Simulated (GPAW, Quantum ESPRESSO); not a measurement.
Consider Cu2GeS3 (Imm2).

```cif
data_structure
_symmetry_space_group_name_H-M 'P 1'
_symmetry_Int_Tables_number 1
_cell_length_a 6.4259
_cell_length_b 6.4259
_cell_length_c 6.4259
_cell_angle_alpha 146.112
_cell_angle_beta 60.405
_cell_angle_gamma 131.585
_cell_volume 109.61
loop_
_atom_site_label
_atom_site_type_symbol
_atom_site_fract_x
_atom_site_fract_y
_atom_site_fract_z
_atom_site_occupancy
Ge1 Ge 0.72944 0.22944 0.50000 1
Cu2 Cu 0.09344 0.26013 0.83330 1
Cu3 Cu 0.42683 0.26013 0.16670 1
S4 S 0.00101 0.00101 0.00000 1
S5 S 0.67196 0.00414 0.66782 1
S6 S 0.33632 0.00414 0.33218 1
```

Absorber: atom 2, with 2 S at 2.27 Å, 1 S at 2.28 Å and 1 S at 2.30 Å (tetrahedral, site symmetry m). Method: Quantum ESPRESSO XSpectra, LDA, excited-electron core hole (neutral cell), 12-atom cell with 6.4 Å between holes, 5×5×4 k points, dipole transitions, Lorentzian half width 0.78 eV.

**Question.** Predict the near-edge structure at the Cu K edge.

Main maxima up to 30 eV above the zero (height): 5.4 eV (1.22), 9.0 eV (1.03), 18.9 eV (1.30) and 24.1 eV (1.15). A K edge sees empty p states on the absorber. The total-energy difference is 8995.79 eV. One term is added: -29.79 eV, since the hole is spin-paired here and a spin-polarised one costs that much less in the free atom (computed apart). The photon energy is then 8966.00 eV. The tabulated edge of the element is 8979 eV. The functional leaves an error in such absolute values: in the free atom LDA prices this hole 18.3 eV below PBE (computed apart), and PBE is itself good to a few eV.

The Cu K spectrum (energy from the energy zero of the input (xe0, at the border of filled and empty states); intensity scaled to a mean of 1 over the first 20 eV; the points at xe0, where the cut of filled states can leave a spike, are interpolated; polarised curves are means over the symmetry-equivalent atoms):

| E (eV) | isotropic | ε ∥ x | ε ∥ y | ε ∥ z |
| --- | --- | --- | --- | --- |
| -2.0 | 0.07 | 0.07 | 0.07 | 0.07 |
| -1.5 | 0.08 | 0.08 | 0.08 | 0.08 |
| -1.0 | 0.10 | 0.10 | 0.10 | 0.10 |
| -0.5 | 0.13 | 0.13 | 0.14 | 0.12 |
| 0.0 | 0.18 | 0.18 | 0.19 | 0.17 |
| 0.5 | 0.23 | 0.23 | 0.25 | 0.22 |
| 1.0 | 0.30 | 0.29 | 0.32 | 0.29 |
| 1.5 | 0.38 | 0.38 | 0.40 | 0.36 |
| 2.0 | 0.47 | 0.48 | 0.47 | 0.44 |
| 2.5 | 0.55 | 0.54 | 0.55 | 0.55 |
| 3.0 | 0.65 | 0.57 | 0.68 | 0.70 |
| 3.5 | 0.79 | 0.65 | 0.88 | 0.85 |
| 4.0 | 0.98 | 0.80 | 1.10 | 1.03 |
| 4.5 | 1.13 | 1.00 | 1.22 | 1.16 |
| 5.0 | 1.21 | 1.22 | 1.22 | 1.17 |
| 5.5 | 1.21 | 1.33 | 1.14 | 1.15 |
| 6.0 | 1.13 | 1.25 | 1.04 | 1.09 |
| 6.5 | 1.03 | 1.10 | 0.98 | 1.01 |
| 7.0 | 0.96 | 0.99 | 0.94 | 0.94 |
| 7.5 | 0.93 | 0.95 | 0.93 | 0.92 |
| 8.0 | 0.97 | 0.98 | 0.98 | 0.95 |
| 8.5 | 1.01 | 1.02 | 1.04 | 0.98 |
| 9.0 | 1.03 | 1.03 | 1.05 | 1.02 |
| 9.5 | 1.03 | 1.01 | 1.03 | 1.04 |
| 10.0 | 1.00 | 0.98 | 0.97 | 1.04 |
| 10.5 | 0.99 | 0.97 | 0.94 | 1.05 |
| 11.0 | 1.02 | 1.01 | 0.96 | 1.08 |
| 11.5 | 1.06 | 1.04 | 1.03 | 1.10 |
| 12.0 | 1.09 | 1.06 | 1.11 | 1.10 |
| 12.5 | 1.12 | 1.10 | 1.15 | 1.10 |
| 13.0 | 1.14 | 1.14 | 1.15 | 1.12 |
| 13.5 | 1.16 | 1.17 | 1.16 | 1.14 |
| 14.0 | 1.17 | 1.17 | 1.18 | 1.15 |
| 14.5 | 1.17 | 1.18 | 1.18 | 1.14 |
| 15.0 | 1.15 | 1.17 | 1.16 | 1.13 |
| 15.5 | 1.15 | 1.15 | 1.17 | 1.13 |
| 16.0 | 1.17 | 1.15 | 1.21 | 1.14 |
| 16.5 | 1.20 | 1.18 | 1.24 | 1.18 |
| 17.0 | 1.24 | 1.23 | 1.25 | 1.24 |
| 17.5 | 1.27 | 1.28 | 1.23 | 1.29 |
| 18.0 | 1.28 | 1.30 | 1.24 | 1.30 |
| 18.5 | 1.29 | 1.29 | 1.28 | 1.31 |
| 19.0 | 1.30 | 1.27 | 1.31 | 1.31 |
| 19.5 | 1.27 | 1.25 | 1.30 | 1.27 |
| 20.0 | 1.23 | 1.22 | 1.24 | 1.22 |
| 20.5 | 1.20 | 1.20 | 1.19 | 1.21 |
| 21.0 | 1.18 | 1.20 | 1.15 | 1.20 |
| 21.5 | 1.13 | 1.16 | 1.11 | 1.14 |
| 22.0 | 1.08 | 1.09 | 1.07 | 1.07 |
| 22.5 | 1.06 | 1.07 | 1.06 | 1.05 |
| 23.0 | 1.08 | 1.10 | 1.08 | 1.07 |
| 23.5 | 1.12 | 1.15 | 1.11 | 1.12 |
| 24.0 | 1.15 | 1.16 | 1.13 | 1.15 |
| 24.5 | 1.14 | 1.14 | 1.14 | 1.14 |
| 25.0 | 1.12 | 1.12 | 1.13 | 1.11 |
| 25.5 | 1.12 | 1.12 | 1.13 | 1.11 |
| 26.0 | 1.14 | 1.13 | 1.15 | 1.14 |
| 26.5 | 1.19 | 1.16 | 1.21 | 1.19 |
| 27.0 | 1.23 | 1.19 | 1.26 | 1.24 |
| 27.5 | 1.26 | 1.24 | 1.28 | 1.28 |
| 28.0 | 1.29 | 1.29 | 1.28 | 1.31 |
| 28.5 | 1.33 | 1.34 | 1.30 | 1.34 |
| 29.0 | 1.38 | 1.39 | 1.35 | 1.39 |
| 29.5 | 1.44 | 1.44 | 1.44 | 1.45 |
| 30.0 | 1.50 | 1.49 | 1.50 | 1.52 |
| 30.5 | 1.52 | 1.53 | 1.49 | 1.54 |
| 31.0 | 1.48 | 1.51 | 1.42 | 1.50 |
| 31.5 | 1.39 | 1.43 | 1.34 | 1.41 |
| 32.0 | 1.30 | 1.33 | 1.27 | 1.30 |

XSpectra leaves a spike where filled states are cut (about half a line width round xe0); it is interpolated away in tables and plots. The unit cell's mesh shows no gap over 0.35 eV. That is right for a metallic compound; for a small-gap or correlated insulator it would be the fault of the functional or of the assumed magnetic order, and the hole would be screened too well. The holes are only 6.4 Å apart, so the shape is probably not converged with cell size; no larger cell was run here. Lifetime broadening is put in by hand, and intensities beyond about 20 eV depend on it and on the partial waves. The structure is a computed Materials Project entry and may be a hypothetical form.

Run times and hardware (LDA, Cu2GeS3, cutoff 61 Ry), all on 4 MPI ranks of Arm Neoverse V2, shared host:

| program | run | atoms | k-mesh | core hole | wall time |
| --- | --- | --- | --- | --- | --- |
| Quantum ESPRESSO's pw.x | SCF | 6 | 9×9×9 | – | 3.3 min |
| Quantum ESPRESSO's pw.x | SCF | 12 | 5×5×4 | XCH | 3.1 min |
| Quantum ESPRESSO's xspectra.x | absorption spectrum | 12 | 5×5×4 | XCH | 4.2 min |

Each time is that of one step. Some steps read the files of earlier runs, which need not all be listed here.

[Banner, clock and machine lines of the logs are left out without a mark of their own.]

[Logs are printed without paths, hosts, clocks, repeated set-up lines and the standing remarks that a program may print on its own settings, such as how far it seeks lower states.]

[Hosts, paths, dates, database ids (printed as entryN), source tags and the programs' standing remarks are cut or masked in the printed files.]

[Lists of maxima count a maximum above −3 eV only where it reaches 4 % of the highest in the window and stands out from its surroundings by 2 % of it (1.5 % where it reaches 55 %); shoulders and weaker maxima are passed over, and of the rest the first, up to two pre-edge ones and the few strongest are named.]

[This study's Quantum ESPRESSO runs used version 7.5.]
